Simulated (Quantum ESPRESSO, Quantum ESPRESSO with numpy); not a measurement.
# Strain and the band edges of LiCl, part 2 of 2

Wanted: volume and shear deformation potentials of LiCl, with elastic constants from the same runs. The cell was relaxed beforehand at this level; its volume lies 11.0 % under that of the starting entry.

Quantum ESPRESSO 7.5; DFT LDA, scalar-relativistic, plane waves, PseudoDojo stringent norm-conserving pseudopotentials.

So far. Step 2 (Ground state): At this level the gap is 5.86 eV on the k-mesh of the self-consistent run, which can miss the band edges. Step 3 (Curvature at the band edges): The refined gap is 5.857 eV, within a few meV of the value on the ground-state mesh.

## (9) Strained cell: along x, +1 %

File bands.in:

```
 &control
  verbosity = 'high'
    calculation='bands',
    prefix='x',
    outdir='./tmp',
    pseudo_dir='./pseudo',
 /
 &system
  nbnd = 17
    ibrav=0,
    nat=4,
    ntyp=2,
    ecutwfc=96.0,
    occupations='fixed',
 /
 &electrons
  diago_full_acc = .true.
  diago_thr_init = 1.0d-9
    conv_thr=1.0d-10,
    mixing_beta=0.7,
    electron_maxstep=100,
 /
 ATOMIC_SPECIES
 Li      6.9400  Li.upf
 Cl     35.4500  Cl.upf
CELL_PARAMETERS angstrom
     3.837857470    0.000000000    0.000000000
    -1.918928735    3.290774322    0.000000000
     0.000000000    0.000000000    6.038274838
ATOMIC_POSITIONS crystal
 Li     0.667370244   0.334740488   0.879492245
 Li     0.332629756   0.665259512   0.379492245
 Cl     0.667516280   0.335032560   0.495508755
 Cl     0.332483720   0.664967440   0.995508755
K_POINTS crystal
 2
   0.000000000  0.000000000  0.000000000 1
   0.000000000  0.000000000  0.000000000 1
```

On the command line:

```
> OMP_NUM_THREADS=1 mpirun -n 4 pw.x -nk 4 -in bands.in > bands.out
```

Output:

```text
[banner, memory and clock lines left out]
Program PWSCF v.7.5

     Atomic positions and unit cell read from directory:
     ./tmp/x.save/

     Message from routine setup:
     using ibrav=0 with symmetry is DISCOURAGED, use correct ibrav instead

     Message from routine divide_et_impera:
     suboptimal parallelization: some nodes have no k-points

     G-vector sticks info

     bravais-lattice index     =            0
     lattice parameter (alat)  =       7.2525  a.u.
     unit-cell volume          =     514.6316 (a.u.)^3
     number of atoms/cell      =            4
[...]
Davidson diagonalization with overlap

     Computing kpt #:     1  of     1 on this pool

     ethr =  1.00E-09,  avg # of iterations = 30.0

     End of band structure calculation

          k = 0.0000 0.0000 0.0000 (  8191 PWs)   bands (ev):

   -41.6616 -41.6586 -12.8389 -12.4286  -2.3810  -0.4652  -0.4195  -0.0500
    -0.0181   0.1047   5.9123   8.1402   9.6269   9.7176  10.3862  10.6879
    10.7442

          k = 0.0000 0.0000 0.0000 (  8191 PWs)   bands (ev):

   -41.6616 -41.6586 -12.8389 -12.4286  -2.3810  -0.4652  -0.4195  -0.0500
    -0.0181   0.1047   5.9123   8.1402   9.6269   9.7176  10.3862  10.6879
    10.7442

     XML data file, pseudopotentials, collected wavefunctions
```

The job ended after 3.4 s (4 MPI ranks of Arm Neoverse N1, shared host; peak memory 0.21 GiB).

From the highest filled level of the list; bands 1 to 10 are filled. Levels at the listed points:

| k1 | k2 | k3 | band 8 (eV) | band 9 (eV) | band 10 (eV) | band 11 (eV) | band 12 (eV) | band 13 (eV) |
| --- | --- | --- | --- | --- | --- | --- | --- | --- |
| 0 | 0 | 0 | -0.1547 | -0.1228 | 0 | 5.808 | 8.036 | 9.522 |
| 0 | 0 | 0 | -0.1547 | -0.1228 | 0 | 5.808 | 8.036 | 9.522 |

## (10) Ground state of the strained cell: along x, -1 %

The opposite sign, so that central differences cancel the even orders.

The cell differs from the one that the last finished run ended in (a 3.838 → 3.762 Å, b 3.809 → 3.790 Å, γ 120.2 → 119.8°).

File relax.in:

```
 &control
    calculation='relax',
    prefix='x',
    outdir='./tmp',
    pseudo_dir='./pseudo',
    tprnfor=.true.,
    tstress=.true.,
    forc_conv_thr=1.5d-04,
    etot_conv_thr=1.0d-06,
    nstep=40,
 /
 &system
    ibrav=0,
    nat=4,
    ntyp=2,
    ecutwfc=96.0,
    occupations='fixed',
    nbnd=12,
 /
 &electrons
    conv_thr=1.0d-10,
    mixing_beta=0.7,
    electron_maxstep=100,
 /
 &ions
 /
ATOMIC_SPECIES
 Li      6.9400  Li.upf
 Cl     35.4500  Cl.upf
CELL_PARAMETERS angstrom
     3.761860292    0.000000000    0.000000000
    -1.880930146    3.290774322    0.000000000
     0.000000000    0.000000000    6.038274838
ATOMIC_POSITIONS crystal
 Li     0.666666667   0.333333333   0.878940362
 Li     0.333333333   0.666666667   0.378940362
 Cl     0.666666667   0.333333333   0.496060638
 Cl     0.333333333   0.666666667   0.996060638
K_POINTS automatic
 6 6 4 0 0 0
```

On the command line:

```
> OMP_NUM_THREADS=1 mpirun -n 4 pw.x -nk 4 -in relax.in > relax.out
```

Output:

```text
[banner, memory and clock lines left out]
Program PWSCF v.7.5

     Message from routine setup:
     using ibrav=0 with symmetry is DISCOURAGED, use correct ibrav instead

     G-vector sticks info

     bravais-lattice index     =            0
     lattice parameter (alat)  =       7.1089  a.u.
     unit-cell volume          =     504.4408 (a.u.)^3
     number of atoms/cell      =            4
     number of atomic types    =            2
     number of electrons       =        20.00
[...]
bfgs converged in   7 scf cycles and   6 bfgs steps
     (criteria: energy <  1.0E-06 Ry, force <  1.5E-04 Ry/Bohr)

     End of BFGS Geometry Optimization

     Final energy             =     -95.0010128925 Ry

     File ./tmp/x.bfgs deleted, as requested
Begin final coordinates

ATOMIC_POSITIONS (crystal)
[...]
Cl               0.6658120913        0.3316241816        0.4966375297
Cl               0.3341879087        0.6683758184        0.9966375297
End final coordinates

     XML data file, charge density, pseudopotentials, collected wavefunctions
[key lines of the parts left out:]
!    total energy              =     -95.00101289 Ry
convergence has been achieved in   3 iterations
```

Elapsed: 2.5 min, on 4 MPI ranks; peak memory 0.21 GiB.

Step by step:

```csv
step,energy less that of the first step (eV),largest force (eV/Å)
1,0.0000,0.0369
2,-0.0001,0.0327
3,-0.0002,0.0282
4,-0.0003,0.0213
5,-0.0004,0.0109
6,-0.0004,0.0019
7,-0.0004,0.0018
```

From the first step to the last the energy fell by 0.000 eV, and the largest move was 0.007 Å (Cl3 and 1 other atom alike).

## (11) Strained cell: along x, -1 %

Edit bands.in of step 9 so:

```diff
@@ -26,10 +26,10 @@
 CELL_PARAMETERS angstrom
-     3.837857470    0.000000000    0.000000000
-    -1.918928735    3.290774322    0.000000000
+     3.761860292    0.000000000    0.000000000
+    -1.880930146    3.290774322    0.000000000
      0.000000000    0.000000000    6.038274838
 ATOMIC_POSITIONS crystal
- Li     0.667370244   0.334740488   0.879492245
- Li     0.332629756   0.665259512   0.379492245
- Cl     0.667516280   0.335032560   0.495508755
- Cl     0.332483720   0.664967440   0.995508755
+ Li     0.665949258   0.331898515   0.878363470
+ Li     0.334050742   0.668101485   0.378363470
+ Cl     0.665812091   0.331624182   0.496637530
+ Cl     0.334187909   0.668375818   0.996637530
 K_POINTS crystal
```

On the command line:

```
> OMP_NUM_THREADS=1 mpirun -n 4 pw.x -nk 4 -in bands.in > bands.out
```

Output:

```text
[banner, memory and clock lines left out]
Program PWSCF v.7.5

     Atomic positions and unit cell read from directory:
     ./tmp/x.save/

     Message from routine setup:
     using ibrav=0 with symmetry is DISCOURAGED, use correct ibrav instead

     Message from routine divide_et_impera:
     suboptimal parallelization: some nodes have no k-points

     G-vector sticks info

     bravais-lattice index     =            0
     lattice parameter (alat)  =       7.1089  a.u.
     unit-cell volume          =     504.4408 (a.u.)^3
     number of atoms/cell      =            4
[...]
Davidson diagonalization with overlap

     Computing kpt #:     1  of     1 on this pool

     ethr =  1.00E-09,  avg # of iterations = 29.0

     End of band structure calculation

          k = 0.0000 0.0000 0.0000 (  8011 PWs)   bands (ev):

   -41.4773 -41.4742 -12.7419 -12.3266  -2.3021  -0.3064  -0.2571   0.1080
     0.1430   0.2259   6.1347   8.3517   9.8307   9.9229  10.4521  10.8959
    10.9537

          k = 0.0000 0.0000 0.0000 (  8011 PWs)   bands (ev):

   -41.4773 -41.4742 -12.7419 -12.3266  -2.3021  -0.3064  -0.2571   0.1080
     0.1430   0.2259   6.1347   8.3517   9.8307   9.9229  10.4521  10.8959
    10.9537

     XML data file, pseudopotentials, collected wavefunctions
```

Run time: 3.3 s. Hardware: 4 MPI ranks; peak memory 0.21 GiB; 13 s of CPU time.

From the highest filled level of the list; bands 1 to 10 are filled. Levels at the listed points:

| k1 | k2 | k3 | band 8 (eV) | band 9 (eV) | band 10 (eV) | band 11 (eV) | band 12 (eV) | band 13 (eV) |
| --- | --- | --- | --- | --- | --- | --- | --- | --- |
| 0 | 0 | 0 | -0.1179 | -0.0829 | 0 | 5.909 | 8.126 | 9.605 |
| 0 | 0 | 0 | -0.1179 | -0.0829 | 0 | 5.909 | 8.126 | 9.605 |

## (12) Ground state of the strained cell: along z, +1 %

A stretch along z gives the potentials and stresses for that axis.

The cell differs from the one that the last finished run ended in (a 3.762 → 3.800 Å, b 3.790 → 3.800 Å, c 6.038 → 6.099 Å, γ 119.8 → 120.0°).

Edit relax.in of step 10 so:

```diff
@@ -30,5 +30,5 @@
 CELL_PARAMETERS angstrom
-     3.761860292    0.000000000    0.000000000
-    -1.880930146    3.290774322    0.000000000
-     0.000000000    0.000000000    6.038274838
+     3.799858881    0.000000000    0.000000000
+    -1.899929441    3.290774322    0.000000000
+     0.000000000    0.000000000    6.098657586
 ATOMIC_POSITIONS crystal
```

On the command line:

```
> OMP_NUM_THREADS=1 mpirun -n 4 pw.x -nk 4 -in relax.in > relax.out
```

Output:

```text
[banner, memory and clock lines left out]
Program PWSCF v.7.5

     Message from routine setup:
     using ibrav=0 with symmetry is DISCOURAGED, use correct ibrav instead

     G-vector sticks info

     bravais-lattice index     =            0
     lattice parameter (alat)  =       7.1807  a.u.
     unit-cell volume          =     514.6316 (a.u.)^3
     number of atoms/cell      =            4
     number of atomic types    =            2
     number of electrons       =        20.00
[...]
bfgs converged in   7 scf cycles and   6 bfgs steps
     (criteria: energy <  1.0E-06 Ry, force <  1.5E-04 Ry/Bohr)

     End of BFGS Geometry Optimization

     Final energy             =     -95.0010146904 Ry

     File ./tmp/x.bfgs deleted, as requested
Begin final coordinates

ATOMIC_POSITIONS (crystal)
[...]
Cl               0.6666666670        0.3333333330        0.4972912904
Cl               0.3333333330        0.6666666670        0.9972912904
End final coordinates

     XML data file, charge density, pseudopotentials, collected wavefunctions
[key lines of the parts left out:]
!    total energy              =     -95.00101469 Ry
convergence has been achieved in   6 iterations
```

Elapsed: 96 s, on 4 MPI ranks; peak memory 0.21 GiB.

## (13) Strained cell: along z, +1 %

File bands.in:

```
 &control
  verbosity = 'high'
    calculation='bands',
    prefix='x',
    outdir='./tmp',
    pseudo_dir='./pseudo',
 /
 &system
  nbnd = 17
    ibrav=0,
    nat=4,
    ntyp=2,
    ecutwfc=96.0,
    occupations='fixed',
 /
 &electrons
  diago_full_acc = .true.
  diago_thr_init = 1.0d-9
    conv_thr=1.0d-10,
    mixing_beta=0.7,
    electron_maxstep=100,
 /
 ATOMIC_SPECIES
 Li      6.9400  Li.upf
 Cl     35.4500  Cl.upf
CELL_PARAMETERS angstrom
     3.799858881    0.000000000    0.000000000
    -1.899929441    3.290774322    0.000000000
     0.000000000    0.000000000    6.098657586
ATOMIC_POSITIONS crystal
 Li     0.666666667   0.333333333   0.877709710
 Li     0.333333333   0.666666667   0.377709710
 Cl     0.666666667   0.333333333   0.497291290
 Cl     0.333333333   0.666666667   0.997291290
K_POINTS crystal
 2
   0.000000000  0.000000000  0.000000000 1
   0.000000000  0.000000000  0.000000000 1
```

On the command line:

```
> OMP_NUM_THREADS=1 mpirun -n 4 pw.x -nk 4 -in bands.in > bands.out
```

Output:

```text
[banner, memory and clock lines left out]
Program PWSCF v.7.5

     Atomic positions and unit cell read from directory:
     ./tmp/x.save/

     Message from routine setup:
     using ibrav=0 with symmetry is DISCOURAGED, use correct ibrav instead

     Message from routine divide_et_impera:
     suboptimal parallelization: some nodes have no k-points

     G-vector sticks info

     bravais-lattice index     =            0
     lattice parameter (alat)  =       7.1807  a.u.
     unit-cell volume          =     514.6316 (a.u.)^3
     number of atoms/cell      =            4
[...]
Davidson diagonalization with overlap

     Computing kpt #:     1  of     1 on this pool

     ethr =  1.00E-09,  avg # of iterations = 31.0

     End of band structure calculation

          k = 0.0000 0.0000 0.0000 (  8207 PWs)   bands (ev):

   -41.6589 -41.6561 -12.8388 -12.4497  -2.3759  -0.4022  -0.4022  -0.0153
    -0.0153   0.0599   5.9110   8.1452   9.7341   9.7341  10.2322  10.7555
    10.7555

          k = 0.0000 0.0000 0.0000 (  8207 PWs)   bands (ev):

   -41.6589 -41.6561 -12.8388 -12.4497  -2.3759  -0.4022  -0.4022  -0.0153
    -0.0153   0.0599   5.9110   8.1452   9.7341   9.7341  10.2322  10.7555
    10.7555

     XML data file, pseudopotentials, collected wavefunctions
```

It took 3.3 s on 4 MPI ranks; peak memory 0.21 GiB.

From the highest filled level of the list; bands 1 to 10 are filled. Levels at the listed points:

```csv
k1,k2,k3,band 8 (eV),band 9 (eV),band 10 (eV),band 11 (eV),band 12 (eV),band 13 (eV)
0,0,0,-0.0752,-0.0752,0,5.851,8.085,9.674
0,0,0,-0.0752,-0.0752,0,5.851,8.085,9.674
```

## (14) Ground state of the strained cell: along z, -1 %

The same strain reversed: the difference of the two runs gives the linear term.

The cell differs from the one that the last finished run ended in (c 6.099 → 5.978 Å).

Edit relax.in of step 12 so:

```diff
@@ -32,3 +32,3 @@
     -1.899929441    3.290774322    0.000000000
-     0.000000000    0.000000000    6.098657586
+     0.000000000    0.000000000    5.977892090
 ATOMIC_POSITIONS crystal
```

On the command line:

```
> OMP_NUM_THREADS=1 mpirun -n 4 pw.x -nk 4 -in relax.in > relax.out
```

Output:

```text
[banner, memory and clock lines left out]
Program PWSCF v.7.5

     Message from routine setup:
     using ibrav=0 with symmetry is DISCOURAGED, use correct ibrav instead

     G-vector sticks info

     bravais-lattice index     =            0
     lattice parameter (alat)  =       7.1807  a.u.
     unit-cell volume          =     504.4408 (a.u.)^3
     number of atoms/cell      =            4
     number of atomic types    =            2
     number of electrons       =        20.00
[...]
bfgs converged in   7 scf cycles and   6 bfgs steps
     (criteria: energy <  1.0E-06 Ry, force <  1.5E-04 Ry/Bohr)

     End of BFGS Geometry Optimization

     Final energy             =     -95.0010181701 Ry

     File ./tmp/x.bfgs deleted, as requested
Begin final coordinates

ATOMIC_POSITIONS (crystal)
[...]
Cl               0.6666666670        0.3333333330        0.4947618772
Cl               0.3333333330        0.6666666670        0.9947618772
End final coordinates

     XML data file, charge density, pseudopotentials, collected wavefunctions
[key lines of the parts left out:]
!    total energy              =     -95.00101817 Ry
convergence has been achieved in   4 iterations
```

It took 93 s on 4 MPI ranks; peak memory 0.21 GiB.

## (15) Strained cell: along z, -1 %

Edit bands.in of step 13 so:

```diff
@@ -28,8 +28,8 @@
     -1.899929441    3.290774322    0.000000000
-     0.000000000    0.000000000    6.098657586
+     0.000000000    0.000000000    5.977892090
 ATOMIC_POSITIONS crystal
- Li     0.666666667   0.333333333   0.877709710
- Li     0.333333333   0.666666667   0.377709710
- Cl     0.666666667   0.333333333   0.497291290
- Cl     0.333333333   0.666666667   0.997291290
+ Li     0.666666667   0.333333333   0.880239123
+ Li     0.333333333   0.666666667   0.380239123
+ Cl     0.666666667   0.333333333   0.494761877
+ Cl     0.333333333   0.666666667   0.994761877
 K_POINTS crystal
```

On the command line:

```
> OMP_NUM_THREADS=1 mpirun -n 4 pw.x -nk 4 -in bands.in > bands.out
```

Output:

```text
[banner, memory and clock lines left out]
Program PWSCF v.7.5

     Atomic positions and unit cell read from directory:
     ./tmp/x.save/

     Message from routine setup:
     using ibrav=0 with symmetry is DISCOURAGED, use correct ibrav instead

     Message from routine divide_et_impera:
     suboptimal parallelization: some nodes have no k-points

     G-vector sticks info

     bravais-lattice index     =            0
     lattice parameter (alat)  =       7.1807  a.u.
     unit-cell volume          =     504.4408 (a.u.)^3
     number of atoms/cell      =            4
[...]
Davidson diagonalization with overlap

     Computing kpt #:     1  of     1 on this pool

     ethr =  1.00E-09,  avg # of iterations = 32.0

     End of band structure calculation

          k = 0.0000 0.0000 0.0000 (  8027 PWs)   bands (ev):

   -41.4801 -41.4768 -12.7421 -12.3039  -2.3079  -0.3235  -0.3235   0.1061
     0.1061   0.2728   6.1358   8.3491   9.8116   9.8116  10.6136  10.8829
    10.8829

          k = 0.0000 0.0000 0.0000 (  8027 PWs)   bands (ev):

   -41.4801 -41.4768 -12.7421 -12.3039  -2.3079  -0.3235  -0.3235   0.1061
     0.1061   0.2728   6.1358   8.3491   9.8116   9.8116  10.6136  10.8829
    10.8829

     XML data file, pseudopotentials, collected wavefunctions
```

Elapsed: 3.3 s, on 4 MPI ranks; peak memory 0.21 GiB.

From the highest filled level of the list; bands 1 to 10 are filled. Levels at the listed points:

| k1 | k2 | k3 | band 8 (eV) | band 9 (eV) | band 10 (eV) | band 11 (eV) | band 12 (eV) | band 13 (eV) |
| --- | --- | --- | --- | --- | --- | --- | --- | --- |
| 0 | 0 | 0 | -0.1667 | -0.1667 | 0 | 5.863 | 8.076 | 9.539 |
| 0 | 0 | 0 | -0.1667 | -0.1667 | 0 | 5.863 | 8.076 | 9.539 |

## (16) Deformation potentials

Levels of different cells share no zero. Differences between bands need none; single edges are taken against the potential at the nuclei and a deep semicore band.

This step: DFT LDA, scalar-relativistic, plane waves, PseudoDojo stringent norm-conserving pseudopotentials (Quantum ESPRESSO with numpy post-processing).

Numbers from this step:

| Property | Result |
| --- | --- |
| modulus for uniform scaling (Voigt) | 30.2 GPa |
| conduction volume potential | -2.024 eV, from the deepest semicore band |
| valence volume potential | 1.605 eV, from the deepest semicore band |
| longitudinal constants | 41.4, 41.4, 39.4 GPa, along x, y and z of the run's Cartesian frame, ions relaxed |
| effective acoustic potentials | 2.1, 2.54 eV, electrons and holes, as the scattering model takes them: the volume part, with a shear part where a uniaxial potential or b and d were obtained; below cubic symmetry the r.m.s. over the strain directions that were run, each counted once |
| bulk modulus | 30.2 GPa |
| volume deformation potential of the gap | -3.629 eV, dE_gap/dlnV |
| pressure coefficient of the gap | 116.9 meV/GPa |

Central differences at +-0.01; hydro per unit volume strain; mean over a degenerate set; potential at the nuclei: smooth potential under a Gaussian of 0.2 Å, mean over atoms; neither reference gives absolute potentials. Deformation, by row:

```
strain        band  point  kx (Å⁻¹)  ky (Å⁻¹)  kz (Å⁻¹)  dE/d(strain), from the electrostatic potential at the nuclei (eV)  the same from the deepest semicore band (eV)  lowest branch less the mean (eV)  highest branch less the mean (eV)
 hydro  conduction      Γ         0         0         0                                                             -3.063                                        -2.024                                 -                                  -
 hydro     valence      Γ         0         0         0                                                              0.565                                         1.605                                 -                                  -
    xx  conduction      Γ         0         0         0                                                             -2.992                                        -1.896                                 -                                  -
    xx     valence      Γ         0         0         0                                                              2.067                                         3.163                                 -                                  -
    zz  conduction      Γ         0         0         0                                                             -3.207                                        -2.286                                 -                                  -
    zz     valence      Γ         0         0         0                                                             -2.614                                        -1.694                                 -                                  -
```

One per cent more volume, by uniform scaling, moves the gap of 5.86 eV by -36 meV.

## (17) What came out

```
modulus for uniform scaling (Voigt)     : 30.2 GPa
conduction volume potential             : -2.024 eV, from the deepest semicore band
valence volume potential                : 1.605 eV, from the deepest semicore band
longitudinal constants                  : 41.4, 41.4, 39.4 GPa, along x, y and z of the run's Cartesian frame, ions relaxed
effective acoustic potentials           : 2.1, 2.54 eV, electrons and holes, as the scattering model takes them: the volume part, with a shear part where a uniaxial potential or b and d were obtained; below cubic symmetry the r.m.s. over the strain directions that were run, each counted once
bulk modulus                            : 30.2 GPa
volume deformation potential of the gap : -3.629 eV, dE_gap/dlnV
pressure coefficient of the gap         : 116.9 meV/GPa
```

The gap changes by -3.63 eV per unit of uniform volume strain, and by 117 meV per GPa of hydrostatic pressure. Uniform shrinking of the cell opens the gap. Differences between bands need no reference. Shifts of a single edge depend on the reference, and neither one used here is absolute.

[Launcher and loader lines and one remark on files are left out of these logs.]

[Logs are printed without paths, hosts, clocks, repeated set-up lines and the standing remarks that a program may print on its own settings, such as how far it seeks lower states.]

[Hosts, paths, dates, database ids (printed as entryN), source tags and the programs' standing remarks are cut or masked in the printed files.]
